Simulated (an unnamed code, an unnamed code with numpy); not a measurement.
# Th2TeN2: band edges, effective masses and transport, part 2 of 2

Wanted: the gap, valleys, effective masses and constant-relaxation-time transport of Th2TeN2.

unnamed code; DFT PBEsol, scalar-relativistic, plane waves, PAW.

So far, gap on the ground-state mesh (eV): step 2 (a first look on a coarse mesh) 1.19; step 3 (relaxing the atoms, k-mesh 10×10×10, smearing width 0.02 eV) 1.57; step 7 (k-mesh 10×10×10, smearing width 0.01 eV, other band count) 1.57.

## 8. Transport from the interpolated bands

Boltzmann transport with one relaxation time: doping only moves the chemical potential, and τ drops out of the Seebeck and Hall coefficients.

This step: DFT PBEsol, scalar-relativistic, plane waves, PAW (unnamed code with numpy post-processing).

Numbers from this step:

| Quantity | Value |
| --- | --- |
| hole density-of-states mass at 300 K | 1.64 m_e, all valleys |
| electron density-of-states mass at 300 K | 0.72 m_e, all valleys; rough where light |
| gap used | 1.570 eV |

Rigid bands, constant relaxation time; rows that the mesh does not resolve are left out; y agrees with x. Transport, by row, the first 40 of 48 rows:

```
T (K)  doping (cm^-3, + holes)  mu - E_VBM (eV)  S x (uV/K)  S z (uV/K)  sigma/tau x (1/(Ω m s))  sigma/tau z (1/(Ω m s))  kappa_e/tau x (W/(m K s))  kappa_e/tau z (W/(m K s))  S² sigma/tau x (W/(m K² s))  S² sigma/tau z (W/(m K² s))  R_H, B along z (cm³/C)  Lorenz number (1e-8 V²/K²)  conductivity mass (m_e)  minority/majority carriers  mean S with tau ~ 1/DOS (uV/K)
  200                 -1.00e21             1.74       -81.1       -45.2                  3.35e19                  6.09e18                    1.46e14                    2.43e13                      2.20e11                      1.24e10                -0.00728                        2.17                     1.16                    4.30e-46                            -0.9
  200                 -3.00e20            1.694      -125.4         -82                  1.26e19                  3.18e18                    6.14e13                    1.46e13                      1.98e11                      2.14e10                 -0.0231                        2.43                    0.896                    2.10e-44                              25
  200                 -1.00e20            1.659      -149.9       -93.9                  4.75e18                  1.66e18                    2.99e13                    8.75e12                      1.07e11                      1.47e10                 -0.0665                        3.08                    0.758                    4.90e-43                             9.9
  200                 -3.00e19            1.618      -163.8      -122.5                  1.56e18                  7.29e17                    1.04e13                    3.44e12                      4.19e10                      1.09e10                  -0.214                        3.15                    0.658                    1.70e-41                           -57.7
  200                 -1.00e19            1.587      -215.9      -186.2                  5.44e17                  2.81e17                    3.24e12                    1.18e12                      2.53e10                       9.75e9                  -0.634                        2.79                    0.618                    3.10e-40                          -129.8
  200                 -3.00e18             1.56      -303.2        -278                  1.66e17                  8.90e16                    9.21e11                    3.50e11                      1.53e10                       6.88e9                   -2.11                         2.6                    0.602                    4.80e-39                          -221.6
  200                 -1.00e18             1.54        -393      -369.1                  5.57e16                  3.01e16                    3.02e11                    1.16e11                       8.60e9                       4.11e9                   -6.32                        2.54                    0.598                    4.80e-38                          -312.2
  200                 -1.00e17            1.499      -589.3      -565.9                  5.58e15                  3.04e15                    2.99e10                    1.16e10                       1.94e9                       9.72e8                   -63.1                        2.51                    0.595                    5.00e-36                          -508.7
  200                  1.00e17           0.0986       714.6       692.6                  5.67e15                  2.79e15                    2.19e10                    1.06e10                       2.90e9                       1.34e9                    50.9                        1.92                    0.599                    5.00e-36                             667
  200                  1.00e18           0.0587       516.3       494.5                  5.68e16                  2.79e16                    2.20e11                    1.06e11                      1.51e10                       6.81e9                    5.06                        1.93                    0.597                    5.00e-38                           468.7
  200                  3.00e18           0.0392       421.8       400.4                  1.71e17                  8.36e16                    6.63e11                    3.19e11                      3.05e10                      1.34e10                    1.67                        1.93                    0.595                    5.40e-39                           374.3
  200                  1.00e19           0.0168       318.7       298.7                  5.82e17                  2.79e17                    2.26e12                    1.08e12                      5.90e10                      2.49e10                   0.483                        1.94                    0.586                    4.40e-40                           271.8
  200                  3.00e19          -0.0069       226.4       210.2                  1.82e18                  8.37e17                    7.19e12                    3.35e12                      9.34e10                      3.70e10                   0.146                        1.98                    0.566                    3.70e-41                           181.4
  200                  1.00e20          -0.0434       133.6       126.2                  6.62e18                  2.81e18                    2.69e13                    1.18e13                      1.18e11                      4.47e10                  0.0338                        2.05                    0.527                    1.30e-42                            97.4
  200                  3.00e20          -0.1004        67.3        67.3                  2.05e19                  8.35e18                    9.02e13                    3.74e13                      9.29e10                      3.78e10                 0.00887                        2.21                    0.514                    1.60e-44                            44.9
  200                  1.00e21          -0.2224          28          28                  5.99e19                  2.49e19                    2.85e14                    1.18e14                      4.71e10                      1.95e10                 0.00274                        2.38                    0.584                    4.10e-48                            11.4
  300                 -1.00e21            1.732      -111.8       -67.7                  3.12e19                  5.44e18                    1.86e14                    3.11e13                      3.89e11                      2.50e10                -0.00749                        1.99                     1.25                    4.30e-31                            -7.5
  300                 -3.00e20             1.68      -169.5      -111.5                  1.14e19                  2.75e18                    7.98e13                    1.75e13                      3.28e11                      3.41e10                 -0.0241                        2.31                    0.993                    1.10e-29                             9.3
  300                 -1.00e20            1.639      -213.6      -143.2                  4.27e18                  1.36e18                    3.79e13                    9.60e12                      1.95e11                      2.78e10                 -0.0698                        2.87                    0.854                    1.60e-28                           -31.5
  300                 -3.00e19            1.597      -264.8      -195.9                  1.40e18                  5.48e17                    1.43e13                    3.80e12                      9.80e10                      2.10e10                  -0.226                        3.23                    0.759                    2.60e-27                          -105.4
  300                 -1.00e19            1.563      -333.2      -268.9                  4.84e17                  2.07e17                    5.09e12                    1.38e12                      5.38e10                      1.50e10                  -0.669                        3.28                    0.719                    2.90e-26                          -186.3
  300                 -3.00e18            1.529      -425.7      -363.9                  1.48e17                  6.53e16                    1.56e12                    4.25e11                      2.68e10                       8.65e9                   -2.22                        3.27                    0.703                    3.60e-25                          -283.9
  300                 -1.00e18              1.5      -516.9        -456                  4.95e16                  2.21e16                    5.21e11                    1.43e11                      1.32e10                       4.60e9                   -6.64                        3.26                    0.698                    3.30e-24                          -376.7
  300                 -1.00e17             1.44      -713.8      -653.2                  4.96e15                  2.23e15                    5.22e10                    1.43e10                       2.53e9                       9.50e8                   -66.4                        3.26                    0.696                    3.40e-22                          -574.2
  300                  1.00e17           0.1621       760.9       746.6                  6.18e15                  2.79e15                    3.40e10                    1.57e10                       3.58e9                       1.55e9                    40.1                        1.84                    0.558                    3.40e-22                           712.4
  300                  1.00e18           0.1024       562.5       548.3                  6.18e16                  2.79e16                    3.40e11                    1.57e11                      1.96e10                       8.39e9                       4                        1.84                    0.558                    3.40e-24                           514.2
  300                  3.00e18           0.0736         468         454                  1.86e17                  8.37e16                    1.02e12                    4.71e11                      4.07e10                      1.72e10                    1.32                        1.84                    0.557                    3.70e-25                           419.8
  300                  1.00e19           0.0411       364.6       351.5                  6.25e17                  2.79e17                    3.45e12                    1.58e12                      8.30e10                      3.45e10                   0.389                        1.85                    0.553                    3.10e-26                             317
  300                  3.00e19           0.0089       271.3       260.2                  1.91e18                  8.37e17                    1.06e13                    4.81e12                      1.41e11                      5.67e10                   0.123                        1.87                    0.545                    3.00e-27                           225.4
  300                  1.00e20          -0.0352       173.2       167.4                  6.63e18                  2.79e18                    3.80e13                    1.66e13                      1.99e11                      7.82e10                  0.0318                        1.92                    0.527                    1.60e-28                           133.4
  300                  3.00e20          -0.0966        96.1        95.9                  2.02e19                  8.26e18                    1.25e14                    5.21e13                      1.86e11                      7.60e10                 0.00896                        2.07                    0.522                    5.10e-30                            66.2
  300                  1.00e21          -0.2202        42.3        41.7                  5.93e19                  2.46e19                    4.11e14                    1.67e14                      1.06e11                      4.28e10                 0.00277                         2.3                    0.591                    1.30e-32                            17.7
  400                 -1.00e21            1.722      -136.3       -89.6                  2.92e19                  4.92e18                    2.17e14                    3.69e13                      5.43e11                      3.95e10                -0.00762                        1.86                     1.33                    1.60e-23                           -21.2
  400                 -3.00e20            1.662      -205.4      -141.4                  1.04e19                  2.34e18                    8.89e13                    1.85e13                      4.37e11                      4.67e10                 -0.0249                        2.13                      1.1                    3.00e-22                           -22.8
  400                 -1.00e20            1.615      -267.2        -191                  3.80e18                  1.06e18                    3.92e13                    9.00e12                      2.71e11                      3.88e10                 -0.0732                        2.52                    0.977                    3.60e-21                           -76.4
  400                 -3.00e19            1.567        -344      -263.4                  1.21e18                  3.91e17                    1.41e13                    3.35e12                      1.43e11                      2.71e10                   -0.24                        2.81                    0.902                    4.70e-20                          -158.9
  400                 -1.00e19            1.527      -426.6      -345.6                  4.14e17                  1.41e17                    5.04e12                    1.20e12                      7.53e10                      1.69e10                  -0.716                        2.91                    0.873                    4.60e-19                          -245.3
  400                 -3.00e18            1.485      -525.4      -444.4                  1.25e17                  4.38e16                    1.55e12                    3.71e11                      3.46e10                       8.64e9                   -2.38                        2.95                    0.862                    5.20e-18                          -345.7
  400                 -1.00e18            1.446      -618.5      -537.6                  4.19e16                  1.47e16                    5.22e11                    1.25e11                      1.60e10                       4.26e9                   -7.13                        2.96                    0.858                    4.80e-17                          -439.4
  400                 -1.00e17            1.367      -816.3      -735.3                  4.20e15                  1.48e15                    5.23e10                    1.25e10                       2.79e9                       8.00e8                   -71.3                        2.97                    0.857                    4.80e-15                          -637.3
```

Mean of the diagonal. Table of Seebeck coefficient by p-type doping:

```
p-type doping (cm^-3)  200 K (μV/K)  300 K (μV/K)  400 K (μV/K)
               1.0e17           707           756           790
               1.0e18           509           558           592
               3.0e18           415           463           497
               1.0e19           312           360           394
               3.0e19           221           268           301
               1.0e20           131           171           202
               3.0e20          67.3            96           120
               1.0e21            28          42.1            56
```

The density of states has structure finer than the step of the table below, so its rows give means over 0.2 eV, whole bins alone (the curve runs from -1.5 to 3.06 eV). Peaks (eV: height): -1.04: 6.46, 1.78: 5.84, 2.86: 10.7.

Table of density of states by energy, zero at the valence-band maximum; means over each step:

```
energy (eV)  density of states (states/eV/cell)
       -1.4                                4.82
       -1.2                                3.24
       -1.0                                5.63
       -0.8                                5.64
       -0.6                                3.19
       -0.4                                1.59
       -0.2                               0.730
        0.0                               0.157
        0.2                                   0
        0.4                                   0
        0.6                                   0
        0.8                                   0
        1.0                                   0
        1.2                                   0
        1.4                                   0
        1.6                               0.137
        1.8                                3.01
        2.0                                2.48
        2.2                                3.09
        2.4                                2.16
        2.6                                5.66
        2.8                                9.48
```

Settings: bands on 12×12×12 points, 1021 star functions (5 a point), sums on 81×81×108; no shift of the gap.

The thermal density-of-states mass of electrons, 0.72 mₑ, differs from 0.50 mₑ from the curvature and the valley count: higher valleys or non-parabolic bands add states within kT.

## 9. What came out

```
gap                                                      : 1.570 eV, direct
valence-band maximum                                     : Γ
conduction-band minimum                                  : Γ
electron masses (mₑ)                                     : 0.416, 0.416, 0.736
hole masses along [100], from the top branch down (mₑ)   : 4.72, 0.13
hole masses along [001], from the top branch down (mₑ)   : 1.01, 1.01
Seebeck coefficient at 300 K, n-type 1e19 cm⁻³ (x, y, z) : -333, -333, -269 µV/K
Seebeck coefficient at 300 K, p-type 1e19 cm⁻³ (x, y, z) : 365, 365, 352 µV/K
```

**Reading.** Th2TeN2 has a direct gap of 1.57 eV at this level, from Γ to Γ, with conductivity masses of 0.49 mₑ (from the curvature) for electrons and 0.56 mₑ (thermal average) for holes. The thermal electron mass at 300 K is 0.70 mₑ, far from the curvature value, so the band is not a simple parabola over kT or further valleys take part. The conduction valley is anisotropic: its heaviest mass is 1.8 times its lightest. A second conduction valley lies only 0.097 eV higher and fills at high doping or temperature. The valence top is 2-fold degenerate, so holes have several branches whose masses depend on direction. At 1e20 cm⁻³ and 300 K the power factor over τ is about equal for electrons and holes. Between 1e17 and 1e18 cm⁻³ the Seebeck coefficient of holes falls by 198 µV/K, the (k/e) ln 10 = 198 µV/K a decade of a non-degenerate gas. At 300 K and 1e18 cm⁻³ the electrons give a Lorenz number of 3.26e-8 V²/K², against 1.86e-8 for one parabolic band: non-parabolic or further bands raise it, and so does an edge that the interpolation resolves poorly, so the value is rough. Semilocal functionals usually give gaps that are too small, and light masses that are too light along with them. Spin–orbit coupling is left out, which can shift and split bands of the heavier elements. The cell is held at the given size, where this functional leaves a pressure of -2.1 GPa; gaps, masses and elastic constants belong to that cell. Heavy hole masses rest on level differences of a few meV, which the changing plane-wave count disturbs at this cutoff; they can be off by a quarter.

Measured cost of this study's runs, whether or not they are used above (unnamed code, PBEsol, Th2TeN2, 5 atoms, cutoff 420 eV), all on 4 threads of Arm Neoverse V2, shared host:

| run | k-mesh | dense mesh | runs | wall time |
| --- | --- | --- | --- | --- |
| SCF | 6×6×6 | – | 1 | 2.1 s |
| relaxation of atoms | 10×10×10 | – | 1 | 27 s |
| SCF, dense-mesh levels and bands, from a saved state | 10×10×10 | 12×12×12 | 1 | 10 s |
| SCF and states at listed k-points, from a saved state | 10×10×10 | – | 3 | 4.5 to 10 s each |

[Launcher and loader lines and one remark on files are left out of these logs.]

[Logs are printed without paths, hosts, clocks, repeated set-up lines and the standing remarks that a program may print on its own settings, such as how far it seeks lower states.]

[Hosts, paths, dates, database ids (printed as entryN), source tags and the programs' standing remarks are cut or masked in the printed files.]
